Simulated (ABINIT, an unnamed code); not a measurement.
# TaS2 (P6_3/mmc): zone-centre phonons, part 4 of 4

Which modes does TaS2 (P6_3/mmc) have at the zone centre?

ABINIT 10.8.3; DFT LDA, scalar-relativistic, plane waves, PseudoDojo norm-conserving pseudopotentials.

So far. Step 4 (Linear response at Γ): The acoustic modes at Γ come out as far as 4.5 cm⁻¹ from zero, where they should vanish, a small numerical error. Step 5 (Zone-centre analysis): The rule moves no optical mode by more than 0.3 cm⁻¹. The relaxed cell has a = 3.269, c = 11.535 Å (conventional setting).

## Step 6: Sum rules set otherwise (asr 0)

Without the rule the raw error of the acoustic modes shows.

Input file anaddb.abi:

```
ddb_filepath "gamma_DDB"
output_file "anaddb.abo"
outdata_prefix "anaddb"
asr 0
chneut 0
enunit 2
eivec 1
nph1l 1
qph1l 0.0 0.0 0.0 1.0
```

Input file mrgddb.in:

```
gamma_DDB
merged
2
dfpt_gammao_DDB
gso_DDB
```

Launch:

```console
mrgddb < mrgddb.in > mrgddb.log
OMP_NUM_THREADS=1 anaddb anaddb.abi > anaddb.log
```

anaddb.abo, the main output file:

```text
[banners, grids, parts of the stress and lines that vanish by symmetry left out]
-outvars_anaddb: echo values of input variables ----------------------

 Miscellaneous information :
      enunit         2
       eivec         1
      chneut         0
 First list of wavevector (reduced coord.) :
       nph1l         1
       qph1l
                     0.00000000E+00  0.00000000E+00  0.00000000E+00    1.000E+00

================================================================================

 read the DDB information and perform some checks

  ==== Info on the Cryst% object ====
 Real(R)+Recip(G) space primitive vectors, cartesian coordinates (Bohr,Bohr^-1):
 R(1)=  6.1770766  0.0000000  0.0000000  G(1)=  0.1618889  0.0934666  0.0000000
 R(2)= -3.0885383  5.3495053  0.0000000  G(2)=  0.0000000  0.1869332  0.0000000
 R(3)=  0.0000000  0.0000000 21.7980683  G(3)=  0.0000000  0.0000000  0.0458756
 Unit cell volume ucvol=  7.2030199E+02 bohr^3
 Angles (23,13,12)=  9.00000000E+01  9.00000000E+01  1.20000000E+02 degrees
 Time-reversal symmetry is present
 Reduced atomic positions [iatom, xred, symbol]:
    1)    0.0000000  0.0000000  0.2500000  Ta
    2)    0.0000000  0.0000000  0.7500000  Ta
    3)    0.3333333  0.6666667  0.1158475   S
    4)    0.6666667  0.3333333  0.6158475   S
    5)    0.3333333  0.6666667  0.3841525   S
    6)    0.6666667  0.3333333  0.8841525   S

 DDB file with 3 blocks has been read.

================================================================================

 Treat the first list of vectors

  Phonon wavevector (reduced coordinates) :  0.00000  0.00000  0.00000
 Phonon energies in Hartree :
  -1.368669E-05 -1.368669E-05  2.034186E-05  1.449678E-04  1.449678E-04
   2.330385E-04  1.055680E-03  1.055680E-03  1.064400E-03  1.064400E-03
   1.356642E-03  1.356642E-03  1.371608E-03  1.371608E-03  1.597444E-03
   1.757267E-03  1.764045E-03  1.810639E-03
 Phonon energies in meV     :
- -3.724339E-01 -3.724339E-01  5.535302E-01  3.944776E+00  3.944776E+00
-  6.341301E+00  2.872653E+01  2.872653E+01  2.896381E+01  2.896381E+01
-  3.691611E+01  3.691611E+01  3.732337E+01  3.732337E+01  4.346866E+01
-  4.781768E+01  4.800211E+01  4.926999E+01
 Phonon frequencies in cm-1    :
- -3.003882E+00 -3.003882E+00  4.464522E+00  3.181676E+01  3.181676E+01
-  5.114604E+01  2.316951E+02  2.316951E+02  2.336089E+02  2.336089E+02
-  2.977485E+02  2.977485E+02  3.010333E+02  3.010333E+02  3.505984E+02
-  3.856756E+02  3.871632E+02  3.973893E+02
 Phonon frequencies in Thz     :
- -9.005413E-02 -9.005412E-02  1.338430E-01  9.538426E-01  9.538426E-01
-  1.533320E+00  6.946043E+00  6.946043E+00  7.003418E+00  7.003418E+00
-  8.926277E+00  8.926277E+00  9.024750E+00  9.024750E+00  1.051067E+01
-  1.156226E+01  1.160686E+01  1.191343E+01
 Phonon energies in Kelvin  :
- -4.321916E+00 -4.321916E+00  6.423451E+00  4.577722E+01  4.577722E+01
-  7.358774E+01  3.333575E+02  3.333575E+02  3.361110E+02  3.361110E+02
-  4.283937E+02  4.283937E+02  4.331197E+02  4.331197E+02  5.044328E+02
-  5.549011E+02  5.570414E+02  5.717545E+02

 Eigendisplacements
 (will be given, for each mode : in cartesian coordinates
   for each atom the real part of the displacement vector,
   then the imaginary part of the displacement vector - absolute values smaller than 1.0d-7 are set to zero)
  Mode number    1   Energy   -1.368669E-05
 Attention : low frequency mode.
   (Could be unstable or acoustic mode)
-  1  0.00000000E+00  1.05790291E-03  0.00000000E+00
-     0.00000000E+00  0.00000000E+00  0.00000000E+00
-  2  0.00000000E+00  1.05790291E-03  0.00000000E+00
-     0.00000000E+00  0.00000000E+00  0.00000000E+00
-  3  0.00000000E+00  1.05795218E-03  0.00000000E+00
-     0.00000000E+00  0.00000000E+00  0.00000000E+00
-  4  0.00000000E+00  1.05795218E-03  0.00000000E+00
-     0.00000000E+00  0.00000000E+00  0.00000000E+00
-  5  0.00000000E+00  1.05795218E-03  0.00000000E+00
-     0.00000000E+00  0.00000000E+00  0.00000000E+00
-  6  0.00000000E+00  1.05795218E-03  0.00000000E+00
-     0.00000000E+00  0.00000000E+00  0.00000000E+00
  Mode number    2   Energy   -1.368669E-05
 Attention : low frequency mode.
   (Could be unstable or acoustic mode)
-  1  1.05790291E-03  0.00000000E+00  0.00000000E+00
-     0.00000000E+00  0.00000000E+00  0.00000000E+00
-  2  1.05790291E-03  0.00000000E+00  0.00000000E+00
-     0.00000000E+00  0.00000000E+00  0.00000000E+00
-  3  1.05795218E-03  0.00000000E+00  0.00000000E+00
-     0.00000000E+00  0.00000000E+00  0.00000000E+00
-  4  1.05795218E-03  0.00000000E+00  0.00000000E+00
-     0.00000000E+00  0.00000000E+00  0.00000000E+00
-  5  1.05795218E-03  0.00000000E+00  0.00000000E+00
-     0.00000000E+00  0.00000000E+00  0.00000000E+00
-  6  1.05795218E-03  0.00000000E+00  0.00000000E+00
-     0.00000000E+00  0.00000000E+00  0.00000000E+00
  Mode number    3   Energy    2.034186E-05
;  1  0.00000000E+00  0.00000000E+00  1.05783959E-03
;     0.00000000E+00  0.00000000E+00  0.00000000E+00
;  2  0.00000000E+00  0.00000000E+00  1.05783959E-03
;     0.00000000E+00  0.00000000E+00  0.00000000E+00
;  3  0.00000000E+00  0.00000000E+00  1.05813079E-03
;     0.00000000E+00  0.00000000E+00  0.00000000E+00
;  4  0.00000000E+00  0.00000000E+00  1.05813079E-03
;     0.00000000E+00  0.00000000E+00  0.00000000E+00
[...]
Mode number    4   Energy    1.449678E-04
-  1  0.00000000E+00 -1.06533428E-03  0.00000000E+00
-     0.00000000E+00  0.00000000E+00  0.00000000E+00
-  2  0.00000000E+00  1.06533428E-03  0.00000000E+00
-     0.00000000E+00  0.00000000E+00  0.00000000E+00
-  3  0.00000000E+00 -1.03669848E-03  0.00000000E+00
-     0.00000000E+00  0.00000000E+00  0.00000000E+00
-  4  0.00000000E+00  1.03669848E-03  0.00000000E+00
-     0.00000000E+00  0.00000000E+00  0.00000000E+00
-  5  0.00000000E+00 -1.03669848E-03  0.00000000E+00
-     0.00000000E+00  0.00000000E+00  0.00000000E+00
-  6  0.00000000E+00  1.03669848E-03  0.00000000E+00
-     0.00000000E+00  0.00000000E+00  0.00000000E+00
[...]
-  1  1.06533428E-03  0.00000000E+00  0.00000000E+00
-     0.00000000E+00  0.00000000E+00  0.00000000E+00
-  2 -1.06533428E-03  0.00000000E+00  0.00000000E+00
-     0.00000000E+00  0.00000000E+00  0.00000000E+00
-  3  1.03669848E-03  0.00000000E+00  0.00000000E+00
-     0.00000000E+00  0.00000000E+00  0.00000000E+00
-  4 -1.03669848E-03  0.00000000E+00  0.00000000E+00
-     0.00000000E+00  0.00000000E+00  0.00000000E+00
-  5  1.03669848E-03  0.00000000E+00  0.00000000E+00
-     0.00000000E+00  0.00000000E+00  0.00000000E+00
-  6 -1.03669848E-03  0.00000000E+00  0.00000000E+00
-     0.00000000E+00  0.00000000E+00  0.00000000E+00
[...]
-  1  0.00000000E+00  0.00000000E+00  0.00000000E+00
-     0.00000000E+00  0.00000000E+00  0.00000000E+00
-  2  0.00000000E+00  0.00000000E+00  0.00000000E+00
-     0.00000000E+00  0.00000000E+00  0.00000000E+00
-  3  0.00000000E+00 -2.06808107E-03  0.00000000E+00
-     0.00000000E+00  0.00000000E+00  0.00000000E+00
-  4  0.00000000E+00 -2.06808107E-03  0.00000000E+00
-     0.00000000E+00  0.00000000E+00  0.00000000E+00
-  5  0.00000000E+00  2.06808107E-03  0.00000000E+00
-     0.00000000E+00  0.00000000E+00  0.00000000E+00
-  6  0.00000000E+00  2.06808107E-03  0.00000000E+00
-     0.00000000E+00  0.00000000E+00  0.00000000E+00
[...]
-  1  0.00000000E+00  0.00000000E+00  0.00000000E+00
-     0.00000000E+00  0.00000000E+00  0.00000000E+00
-  2  0.00000000E+00  0.00000000E+00  0.00000000E+00
-     0.00000000E+00  0.00000000E+00  0.00000000E+00
-  3  2.06808107E-03  0.00000000E+00  0.00000000E+00
-     0.00000000E+00  0.00000000E+00  0.00000000E+00
-  4  2.06808107E-03  0.00000000E+00  0.00000000E+00
-     0.00000000E+00  0.00000000E+00  0.00000000E+00
-  5 -2.06808107E-03  0.00000000E+00  0.00000000E+00
-     0.00000000E+00  0.00000000E+00  0.00000000E+00
-  6 -2.06808107E-03  0.00000000E+00  0.00000000E+00
-     0.00000000E+00  0.00000000E+00  0.00000000E+00
[...]
-  1  0.00000000E+00  0.00000000E+00  0.00000000E+00
-     0.00000000E+00  0.00000000E+00  0.00000000E+00
-  2  0.00000000E+00  0.00000000E+00  0.00000000E+00
-     0.00000000E+00  0.00000000E+00  0.00000000E+00
-  3  0.00000000E+00 -2.06808107E-03  0.00000000E+00
-     0.00000000E+00  0.00000000E+00  0.00000000E+00
-  4  0.00000000E+00  2.06808107E-03  0.00000000E+00
-     0.00000000E+00  0.00000000E+00  0.00000000E+00
-  5  0.00000000E+00  2.06808107E-03  0.00000000E+00
-     0.00000000E+00  0.00000000E+00  0.00000000E+00
-  6  0.00000000E+00 -2.06808107E-03  0.00000000E+00
-     0.00000000E+00  0.00000000E+00  0.00000000E+00
[...]
-  1  0.00000000E+00  0.00000000E+00  0.00000000E+00
-     0.00000000E+00  0.00000000E+00  0.00000000E+00
-  2  0.00000000E+00  0.00000000E+00  0.00000000E+00
-     0.00000000E+00  0.00000000E+00  0.00000000E+00
-  3  2.06808107E-03  0.00000000E+00  0.00000000E+00
-     0.00000000E+00  0.00000000E+00  0.00000000E+00
-  4 -2.06808107E-03  0.00000000E+00  0.00000000E+00
-     0.00000000E+00  0.00000000E+00  0.00000000E+00
-  5 -2.06808107E-03  0.00000000E+00  0.00000000E+00
-     0.00000000E+00  0.00000000E+00  0.00000000E+00
-  6  2.06808107E-03  0.00000000E+00  0.00000000E+00
-     0.00000000E+00  0.00000000E+00  0.00000000E+00
[...]
-  1  0.00000000E+00 -6.17181756E-04  0.00000000E+00
-     0.00000000E+00  0.00000000E+00  0.00000000E+00
-  2  0.00000000E+00  6.17181756E-04  0.00000000E+00
-     0.00000000E+00  0.00000000E+00  0.00000000E+00
-  3  0.00000000E+00  1.78947355E-03  0.00000000E+00
-     0.00000000E+00  0.00000000E+00  0.00000000E+00
-  4  0.00000000E+00 -1.78947355E-03  0.00000000E+00
-     0.00000000E+00  0.00000000E+00  0.00000000E+00
-  5  0.00000000E+00  1.78947355E-03  0.00000000E+00
-     0.00000000E+00  0.00000000E+00  0.00000000E+00
-  6  0.00000000E+00 -1.78947355E-03  0.00000000E+00
-     0.00000000E+00  0.00000000E+00  0.00000000E+00
[...]
-  1  6.17181756E-04  0.00000000E+00  0.00000000E+00
-     0.00000000E+00  0.00000000E+00  0.00000000E+00
-  2 -6.17181756E-04  0.00000000E+00  0.00000000E+00
-     0.00000000E+00  0.00000000E+00  0.00000000E+00
-  3 -1.78947355E-03  0.00000000E+00  0.00000000E+00
-     0.00000000E+00  0.00000000E+00  0.00000000E+00
-  4  1.78947355E-03  0.00000000E+00  0.00000000E+00
-     0.00000000E+00  0.00000000E+00  0.00000000E+00
-  5 -1.78947355E-03  0.00000000E+00  0.00000000E+00
-     0.00000000E+00  0.00000000E+00  0.00000000E+00
-  6  1.78947355E-03  0.00000000E+00  0.00000000E+00
-     0.00000000E+00  0.00000000E+00  0.00000000E+00
[...]
-  1  0.00000000E+00 -6.29834804E-04  0.00000000E+00
-     0.00000000E+00  0.00000000E+00  0.00000000E+00
-  2  0.00000000E+00 -6.29834804E-04  0.00000000E+00
-     0.00000000E+00  0.00000000E+00  0.00000000E+00
-  3  0.00000000E+00  1.77699086E-03  0.00000000E+00
-     0.00000000E+00  0.00000000E+00  0.00000000E+00
-  4  0.00000000E+00  1.77699086E-03  0.00000000E+00
-     0.00000000E+00  0.00000000E+00  0.00000000E+00
-  5  0.00000000E+00  1.77699086E-03  0.00000000E+00
-     0.00000000E+00  0.00000000E+00  0.00000000E+00
-  6  0.00000000E+00  1.77699086E-03  0.00000000E+00
-     0.00000000E+00  0.00000000E+00  0.00000000E+00
[...]
-  1  6.29834804E-04  0.00000000E+00  0.00000000E+00
-     0.00000000E+00  0.00000000E+00  0.00000000E+00
-  2  6.29834804E-04  0.00000000E+00  0.00000000E+00
-     0.00000000E+00  0.00000000E+00  0.00000000E+00
-  3 -1.77699086E-03  0.00000000E+00  0.00000000E+00
-     0.00000000E+00  0.00000000E+00  0.00000000E+00
-  4 -1.77699086E-03  0.00000000E+00  0.00000000E+00
-     0.00000000E+00  0.00000000E+00  0.00000000E+00
-  5 -1.77699086E-03  0.00000000E+00  0.00000000E+00
-     0.00000000E+00  0.00000000E+00  0.00000000E+00
-  6 -1.77699086E-03  0.00000000E+00  0.00000000E+00
-     0.00000000E+00  0.00000000E+00  0.00000000E+00
[...]
Mode number   17   Energy    1.764045E-03
[...]
Mode number   18   Energy    1.810639E-03
[...]
;  5  0.00000000E+00  0.00000000E+00 -2.06808107E-03
;     0.00000000E+00  0.00000000E+00  0.00000000E+00
;  6  0.00000000E+00  0.00000000E+00 -2.06808107E-03
;     0.00000000E+00  0.00000000E+00  0.00000000E+00

 Analysis of degeneracies and characters (maximum tolerance=1.00E-06 a.u.)
 For each vibration mode, or group of modes if degenerate,
 the characters are given for each symmetry operation (see the list in the log file).
 Symmetry characters of vibration mode #   1
        degenerate with vibration mode #   2
  2.0 -2.0  0.0 -0.0  1.0 -1.0  0.0 -0.0 -1.0  1.0 -0.0  0.0 -2.0  2.0 -0.0  0.0
 -1.0  1.0 -0.0  0.0  1.0 -1.0  0.0 -0.0
 Symmetry characters of vibration mode #   3
  1.0 -1.0  1.0 -1.0  1.0 -1.0  1.0 -1.0  1.0 -1.0  1.0 -1.0  1.0 -1.0  1.0 -1.0
  1.0 -1.0  1.0 -1.0  1.0 -1.0  1.0 -1.0
 Symmetry characters of vibration mode #   4
        degenerate with vibration mode #   5
  2.0  2.0  0.0  0.0 -1.0 -1.0 -0.0 -0.0 -1.0 -1.0 -0.0 -0.0  2.0  2.0  0.0  0.0
 -1.0 -1.0 -0.0 -0.0 -1.0 -1.0 -0.0 -0.0
 Symmetry characters of vibration mode #   6
  1.0  1.0 -1.0 -1.0 -1.0 -1.0  1.0  1.0  1.0  1.0 -1.0 -1.0 -1.0 -1.0  1.0  1.0
  1.0  1.0 -1.0 -1.0 -1.0 -1.0  1.0  1.0
[...]
degenerate with vibration mode #   8
[...]
degenerate with vibration mode #  10
[...]
degenerate with vibration mode #  12
[...]
degenerate with vibration mode #  14
[...]
Symmetry characters of vibration mode #  17
  1.0 -1.0 -1.0  1.0 -1.0  1.0  1.0 -1.0  1.0 -1.0 -1.0  1.0 -1.0  1.0  1.0 -1.0
  1.0 -1.0 -1.0  1.0 -1.0  1.0  1.0 -1.0
 Symmetry characters of vibration mode #  18
  1.0  1.0  1.0  1.0  1.0  1.0  1.0  1.0  1.0  1.0  1.0  1.0  1.0  1.0  1.0  1.0
  1.0  1.0  1.0  1.0  1.0  1.0  1.0  1.0
-
```

This step gave:

| Item | Value |
| --- | --- |
| lowest optical zone-centre mode | 31.82 cm⁻¹ |

Zone-centre frequencies as printed; negative means imaginary. Modes:

| mode | frequency (cm⁻¹) |
| --- | --- |
| 1 | -3 |
| 2 | -3 |
| 3 | 4.46 |
| 4 | 31.82 |
| 5 | 31.82 |
| 6 | 51.15 |
| 7 | 231.7 |
| 8 | 231.7 |
| 9 | 233.6 |
| 10 | 233.6 |
| 11 | 297.8 |
| 12 | 297.8 |
| 13 | 301 |
| 14 | 301 |
| 15 | 350.6 |
| 16 | 385.7 |
| 17 | 387.2 |
| 18 | 397.4 |

## Step 7: Outcome

| Quantity | Value |
| --- | --- |
| space group after relaxation | P6_3/mmc |
| volume per atom | 17.8 Å³ |
| highest optical zone-centre mode (no LO-TO term) | 397.4 cm⁻¹ |
| lowest optical zone-centre mode | 32.0 cm⁻¹ |
| imaginary optical modes at the zone centre (no q mesh in this session) | none |

**Reading.** At the LDA level the optical modes of TaS2 (P6_3/mmc) at the zone centre run from 32 to 397 cm⁻¹. These are harmonic frequencies at zero temperature: anharmonic shifts and linewidths and thermal expansion are left out. Spin-orbit coupling is left out, which can matter for the heavy elements here. In a metal the frequencies hang on the k mesh and the smearing, most of all near Kohn anomalies.

[Host names and launcher messages were left out of these logs when they were recorded.]

[Logs are printed without paths, hosts, clocks, repeated set-up lines and the standing remarks that a program may print on its own settings, such as how far it seeks lower states.]

[Hosts, paths, dates, database ids (printed as entryN), source tags and the programs' standing remarks are cut or masked in the printed files.]
